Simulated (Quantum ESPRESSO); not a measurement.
# LiBr (Fm-3m): phonons against volume

Aim: how the vibrations of LiBr shift with volume, and the expansion that follows.

Experimental results on record:
- volume expansion coefficient 149.4 1e-6/K and heat capacity C_P per formula unit 48.9 J/mol/K near room temperature (given in “High-Throughput Prediction of Finite-Temperature Properties using the Quasi-Harmonic Approximation”, 2016, arXiv:1603.06924)
- volume expansion coefficient 146.7 1e-6/K near room temperature (given in “Descriptors for thermal expansion in solids”, 2017, arXiv:1701.03966)

Calculated with Quantum ESPRESSO 7.5; DFT LDA, scalar-relativistic, plane waves, GBRV ultrasoft pseudopotentials.

## (1) Set-up

The structure is cubic, space group Fm-3m (No. 225). Conventional cell: a = 5.501 Å, b = 5.501 Å, c = 5.501 Å, α = 90.00°, β = 90.00°, γ = 90.00°. Li has 6 Br at 2.75 Å nearest. Nearest to Br lie 6 Li at 2.75 Å. Farther neighbours and most contacts between anions are not listed.

## (2) Probe on a coarse mesh

Before spending time, one coarse run tells the gap and the pressure of the starting cell.

Contents of probe.in:

```
 &control
    calculation='scf',
    prefix='x',
    outdir='./tmp',
    pseudo_dir='./pseudo',
    tprnfor=.true.,
    tstress=.true.,
    verbosity='high',
 /
 &system
    ibrav=0,
    nat=2,
    ntyp=2,
    ecutwfc=34.0,
    ecutrho=204.0,
    occupations='smearing',
    smearing='gaussian',
    degauss=0.01,
 /
 &electrons
    conv_thr=1.0d-07,
    mixing_beta=0.7,
    electron_maxstep=100,
 /
ATOMIC_SPECIES
 Li      6.9400  Li.upf
 Br     79.9040  Br.upf
CELL_PARAMETERS angstrom
     0.000000000    2.750650000    2.750650000
     2.750650000    0.000000000    2.750650000
     2.750650000    2.750650000    0.000000000
ATOMIC_POSITIONS crystal
 Li     0.000000000   0.000000000   0.000000000
 Br     0.500000000   0.500000000   0.500000000
K_POINTS automatic
 6 6 6 0 0 0
```

Launch:

```bash
OMP_NUM_THREADS=1 mpirun -n 8 pw.x -nk 8 -in probe.in > probe.out
```

The program printed:

```text
Program PWSCF v.7.5

     This program is part of the open-source Quantum ESPRESSO suite
     for quantum simulation of materials; please cite
         "P. Giannozzi et al., J. Phys.:Condens. Matter 21 395502 (2009);
         "P. Giannozzi et al., J. Phys.:Condens. Matter 29 465901 (2017);
         "P. Giannozzi et al., J. Chem. Phys. 152 154105 (2020);
     in publications or presentations arising from this work. More details at

     Message from routine setup:
     using ibrav=0 with symmetry is DISCOURAGED, use correct ibrav instead

     G-vector sticks info
     --------------------
     sticks:   dense  smooth     PW     G-vecs:    dense   smooth      PW
     Sum         757     511    163                13803     7631    1363

     Using Slab Decomposition

     bravais-lattice index     =            0
     lattice parameter (alat)  =       7.3510  a.u.
     unit-cell volume          =     280.8876 (a.u.)^3
     number of atoms/cell      =            2
     number of atomic types    =            2
     number of electrons       =        10.00
     number of Kohn-Sham states=            9
     kinetic-energy cutoff     =      34.0000  Ry
     charge density cutoff     =     204.0000  Ry
     scf convergence threshold =      1.0E-07
     mixing beta               =       0.7000
     number of iterations used =            8  plain     mixing
     Exchange-correlation=  SLA  PZ   NOGX NOGC
                           (   1   1   0   0   0   0   0)

     celldm(1)=   7.351047  celldm(2)=   0.000000  celldm(3)=   0.000000
     celldm(4)=   0.000000  celldm(5)=   0.000000  celldm(6)=   0.000000

     crystal axes: (cart. coord. in units of alat)
               a(1) = (   0.000000   0.707107   0.707107 )
               a(2) = (   0.707107   0.000000   0.707107 )
               a(3) = (   0.707107   0.707107   0.000000 )

     reciprocal axes: (cart. coord. in units 2 pi/alat)
               b(1) = ( -0.707107  0.707107  0.707107 )
               b(2) = (  0.707107 -0.707107  0.707107 )
               b(3) = (  0.707107  0.707107 -0.707107 )

     PseudoPot. # 1 for Li read from file:
     ./pseudo/Li.upf
     Pseudo is Ultrasoft, Zval =  3.0
     Using radial grid of  751 points,  5 beta functions with:
                l(1) =   0
                l(2) =   0
                l(3) =   0
                l(4) =   1
                l(5) =   1
     Q(r) pseudized with 10 coefficients,  rinner =    1.150   1.150   1.150

     PseudoPot. # 2 for Br read from file:
     ./pseudo/Br.upf
     Pseudo is Ultrasoft + core correction, Zval =  7.0
     Using radial grid of  879 points,  6 beta functions with:
                l(1) =   0
                l(2) =   0
                l(3) =   1
                l(4) =   1
                l(5) =   2
                l(6) =   2
     Q(r) pseudized with  8 coefficients,  rinner =    1.100   1.100   1.100
                                                       1.100   1.100

     atomic species   valence    mass     pseudopotential
     Li                3.00     6.94000     Li( 1.00)
     Br                7.00    79.90400     Br( 1.00)

     48 Sym. Ops., with inversion, found

                                    s                        frac. trans.

      isym =  1     identity

 cryst.   s( 1) = (     1          0          0      )
                  (     0          1          0      )
                  (     0          0          1      )

 cart.    s( 1) = (  1.0000000 -0.0000000  0.0000000 )
                  ( -0.0000000  1.0000000  0.0000000 )
                  ( -0.0000000  0.0000000  1.0000000 )

      isym =  2     180 deg rotation - cart. axis [0,0,1]

 cryst.   s( 2) = (     0          1         -1      )
                  (     1          0         -1      )
                  (     0          0         -1      )

 cart.    s( 2) = ( -1.0000000  0.0000000  0.0000000 )
                  (  0.0000000 -1.0000000  0.0000000 )
                  (  0.0000000 -0.0000000  1.0000000 )

      isym =  3     180 deg rotation - cart. axis [0,1,0]

 cryst.   s( 3) = (     0         -1          1      )
                  (     0         -1          0      )
                  (     1         -1          0      )

 cart.    s( 3) = ( -1.0000000 -0.0000000 -0.0000000 )
                  (  0.0000000  1.0000000 -0.0000000 )
                  (  0.0000000  0.0000000 -1.0000000 )

      isym =  4     180 deg rotation - cart. axis [1,0,0]

 cryst.   s( 4) = (    -1          0          0      )
                  (    -1          0          1      )
                  (    -1          1          0      )

 cart.    s( 4) = (  1.0000000  0.0000000 -0.0000000 )
                  ( -0.0000000 -1.0000000 -0.0000000 )
                  ( -0.0000000 -0.0000000 -1.0000000 )

      isym =  5     180 deg rotation - cart. axis [1,1,0]

 cryst.   s( 5) = (    -1          0          1      )
[...]
cart.    s( 5) = ( -0.0000000  1.0000000 -0.0000000 )
[...]
isym =  6     180 deg rotation - cart. axis [1,-1,0]

 cryst.   s( 6) = (     0         -1          0      )
[...]
cart.    s( 6) = (  0.0000000 -1.0000000 -0.0000000 )
[...]
isym =  7      90 deg rotation - cart. axis [0,0,-1]

 cryst.   s( 7) = (     0          1          0      )
[...]
cart.    s( 7) = (  0.0000000  1.0000000  0.0000000 )
[...]
isym =  8      90 deg rotation - cart. axis [0,0,1]

 cryst.   s( 8) = (     1          0         -1      )
[...]
cart.    s( 8) = ( -0.0000000 -1.0000000  0.0000000 )
[...]
isym =  9     180 deg rotation - cart. axis [1,0,1]

 cryst.   s( 9) = (    -1          1          0      )
[...]
cart.    s( 9) = (  0.0000000  0.0000000  1.0000000 )
[...]
isym = 10     180 deg rotation - cart. axis [-1,0,1]

 cryst.   s(10) = (     0          0         -1      )
[...]
cart.    s(10) = ( -0.0000000  0.0000000 -1.0000000 )
[...]
isym = 11      90 deg rotation - cart. axis [0,1,0]

 cryst.   s(11) = (     0          0          1      )
[...]
cart.    s(11) = ( -0.0000000 -0.0000000  1.0000000 )
[...]
isym = 12      90 deg rotation - cart. axis [0,-1,0]

 cryst.   s(12) = (     1         -1          0      )
[...]
cart.    s(12) = (  0.0000000 -0.0000000 -1.0000000 )
[...]
isym = 13     180 deg rotation - cart. axis [0,1,1]

[...]
11.5181

     occupation numbers
     1.0000   1.0000   1.0000   1.0000   1.0000   0.0000   0.0000   0.0000
     0.0000

          k = 0.2357 0.2357-0.2357 (   926 PWs)   bands (ev):

   -41.5528 -11.4131  -0.6181   1.5364   1.5364   7.3299  10.1414  10.1414
    12.0504

     occupation numbers
     1.0000   1.0000   1.0000   1.0000   1.0000   0.0000   0.0000   0.0000
     0.0000

          k =-0.3536-0.3536 0.3536 (   960 PWs)   bands (ev):

   -41.5527 -11.2861  -1.1934   1.4765   1.4765   7.0883   9.6451   9.6451
    13.2713

     occupation numbers
     1.0000   1.0000   1.0000   1.0000   1.0000   0.0000   0.0000   0.0000
     0.0000

          k = 0.2357 0.0000-0.0000 (   929 PWs)   bands (ev):

   -41.5534 -11.6096   0.8388   1.4088   1.4088   7.7340  10.6345  10.6362
    12.2192

     occupation numbers
     1.0000   1.0000   1.0000   1.0000   1.0000   0.0000   0.0000   0.0000
     0.0000

          k = 0.3536 0.1179-0.1179 (   942 PWs)   bands (ev):

   -41.5529 -11.4116  -0.2493   1.1580   1.1936   8.4377   9.6753  10.4793
    11.5223

     occupation numbers
     1.0000   1.0000   1.0000   1.0000   1.0000   0.0000   0.0000   0.0000
     0.0000

          k =-0.2357-0.4714 0.4714 (   942 PWs)   bands (ev):

   -41.5525 -11.2405  -0.9810   0.7835   1.2157   8.0739   9.5199  10.4745
    12.2705

     occupation numbers
     1.0000   1.0000   1.0000   1.0000   1.0000   0.0000   0.0000   0.0000
     0.0000

          k =-0.1179-0.3536 0.3536 (   937 PWs)   bands (ev):

   -41.5526 -11.2851  -0.7774   0.6309   1.4549   8.0917  10.0232  10.1061
    11.9312

     occupation numbers
     1.0000   1.0000   1.0000   1.0000   1.0000   0.0000   0.0000   0.0000
     0.0000

          k = 0.0000-0.2357 0.2357 (   935 PWs)   bands (ev):

[...]
occupation numbers
[...]
k = 0.4714 0.0000-0.0000 (   950 PWs)   bands (ev):

[...]
occupation numbers
[...]
k =-0.1179-0.5893 0.5893 (   946 PWs)   bands (ev):

[...]
occupation numbers
[...]
k =-0.0000-0.4714 0.4714 (   955 PWs)   bands (ev):

[...]
occupation numbers
[...]
k =-0.7071 0.0000 0.0000 (   950 PWs)   bands (ev):

   -41.5523 -11.0941  -1.2080   0.5772   0.5772   7.8095   8.6538  13.0853
    13.8964

     occupation numbers
     1.0000   1.0000   1.0000   1.0000   1.0000   0.0000   0.0000   0.0000
     0.0000

          k =-0.2357-0.4714 0.7071 (   937 PWs)   bands (ev):

   -41.5525 -11.2389  -0.6087   0.3078   1.0675   9.0894   9.5950  10.1328
    12.0207

     occupation numbers
     1.0000   1.0000   1.0000   1.0000   1.0000   0.0000   0.0000   0.0000
     0.0000

          k =-0.1179-0.3536 0.5893 (   942 PWs)   bands (ev):

   -41.5523 -11.1477  -0.7224  -0.0700   0.8906   9.1747   9.4641  11.2308
    11.6410

     occupation numbers
     1.0000   1.0000   1.0000   1.0000   1.0000   0.0000   0.0000   0.0000
     0.0000

          k =-0.7071 0.2357 0.0000 (   938 PWs)   bands (ev):

   -41.5522 -11.0980  -0.8541   0.0118   0.5783   8.7143   9.8662  11.3092
    12.0604

     occupation numbers
     1.0000   1.0000   1.0000   1.0000   1.0000   0.0000   0.0000   0.0000
     0.0000

     the Fermi energy is     4.3498 ev

!    total energy              =     -61.08494287 Ry
     estimated scf accuracy    <       0.00000009 Ry
     smearing contrib. (-TS)   =      -0.00000000 Ry
     internal energy E=F+TS    =     -61.08494287 Ry

     The total energy is F=E-TS. E is the sum of the following terms:
     one-electron contribution =      -8.59878521 Ry
     hartree contribution      =       6.59410190 Ry
     xc contribution           =     -29.09831736 Ry
     ewald contribution        =     -29.98194220 Ry

     convergence has been achieved in   5 iterations

     Forces acting on atoms (cartesian axes, Ry/au):

     atom    1 type  1   force =    -0.00000000    0.00000000    0.00000000
     atom    2 type  2   force =     0.00000000   -0.00000000   -0.00000000
     The non-local contrib.  to forces
     atom    1 type  1   force =    -0.00000000   -0.00000000   -0.00000000
     atom    2 type  2   force =    -0.00000000   -0.00000000    0.00000000
     The ionic contribution  to forces
     atom    1 type  1   force =    -0.00000000   -0.00000000   -0.00000000
     atom    2 type  2   force =    -0.00000000    0.00000000   -0.00000000
     The local contribution  to forces
     atom    1 type  1   force =     0.00000000    0.00000000   -0.00000000
     atom    2 type  2   force =     0.00000000    0.00000000   -0.00000000
     The core correction contribution to forces
     atom    1 type  1   force =     0.00000000    0.00000000    0.00000000
     atom    2 type  2   force =     0.00000000   -0.00000000    0.00000000
     The Hubbard contrib.    to forces
     atom    1 type  1   force =     0.00000000    0.00000000    0.00000000
     atom    2 type  2   force =     0.00000000    0.00000000    0.00000000
     The SCF correction term to forces
     atom    1 type  1   force =    -0.00000000    0.00000000    0.00000000
     atom    2 type  2   force =    -0.00000000   -0.00000000   -0.00000000

     Total force =     0.000000     Total SCF correction =     0.000000

     Computing stress (Cartesian axis) and pressure

          total   stress  (Ry/bohr**3)                   (kbar)     P=      -28.62
  -0.00019454  -0.00000000  -0.00000000          -28.62       -0.00       -0.00
  -0.00000000  -0.00019454  -0.00000000           -0.00      -28.62       -0.00
  -0.00000000  -0.00000000  -0.00019454           -0.00       -0.00      -28.62

     kinetic stress (kbar)   4225.26     -0.00     -0.00
                               -0.00   4225.26     -0.00
                               -0.00     -0.00   4225.26

     local   stress (kbar)   4039.77      0.00      0.00
                                0.00   4039.77      0.00
                                0.00      0.00   4039.77

     nonloc. stress (kbar)  -2290.55      0.00     -0.00
                                0.00  -2290.55     -0.00
                               -0.00     -0.00  -2290.55

     hartree stress (kbar)   1151.14      0.00      0.00
                                0.00   1151.14      0.00
                                0.00      0.00   1151.14

     exc-cor stress (kbar)   8859.86      0.00      0.00
                                0.00   8859.86      0.00
                                0.00      0.00   8859.86

     corecor stress (kbar) -10780.10     -0.00      0.00
                               -0.00 -10780.10     -0.00
                                0.00     -0.00 -10780.10

     ewald   stress (kbar)  -5234.00      0.00      0.00
                                0.00  -5234.00      0.00
                                0.00      0.00  -5234.00

     hubbard stress (kbar)      0.00      0.00      0.00
                                0.00      0.00      0.00
                                0.00      0.00      0.00

     DFT-D   stress (kbar)      0.00      0.00      0.00
[...]
XDM     stress (kbar)      0.00      0.00      0.00
[...]
dft-nl  stress (kbar)      0.00      0.00      0.00
                                0.00      0.00      0.00
                                0.00      0.00      0.00

     TS-vdW  stress (kbar)      0.00      0.00      0.00
                                0.00      0.00      0.00
                                0.00      0.00      0.00

     MDB     stress (kbar)      0.00      0.00      0.00
                                0.00      0.00      0.00
                                0.00      0.00      0.00

     3D-RISM stress (kbar)      0.00      0.00      0.00
                                0.00      0.00      0.00
                                0.00      0.00      0.00

     Writing all to output data dir ./tmp/x.save/ :
     XML data file, charge density, pseudopotentials, collected wavefunctions

   JOB DONE.
```

The job ended after 1.3 s (8 MPI ranks of Arm Neoverse V1, shared host; 9.7 s of CPU time).

Numbers from this step:

```
volume per atom   : 20.81 Å³
pressure          : -2.862 GPa
gap on the k-mesh : 4.642 eV
```

The start is under -2.9 GPa at this level and looks like an insulator or semiconductor on this mesh.

(Continued in part 2 of 8.)

[Logs are printed without paths, hosts, clocks, repeated set-up lines and the standing remarks that a program may print on its own settings, such as how far it seeks lower states.]

[Hosts, paths, dates, database ids (printed as entryN), source tags and the programs' standing remarks are cut or masked in the printed files.]

[A step with changed settings may run another functional than the one named; its input shows which.]

[Of the runs on displaced cells, only some may be shown.]
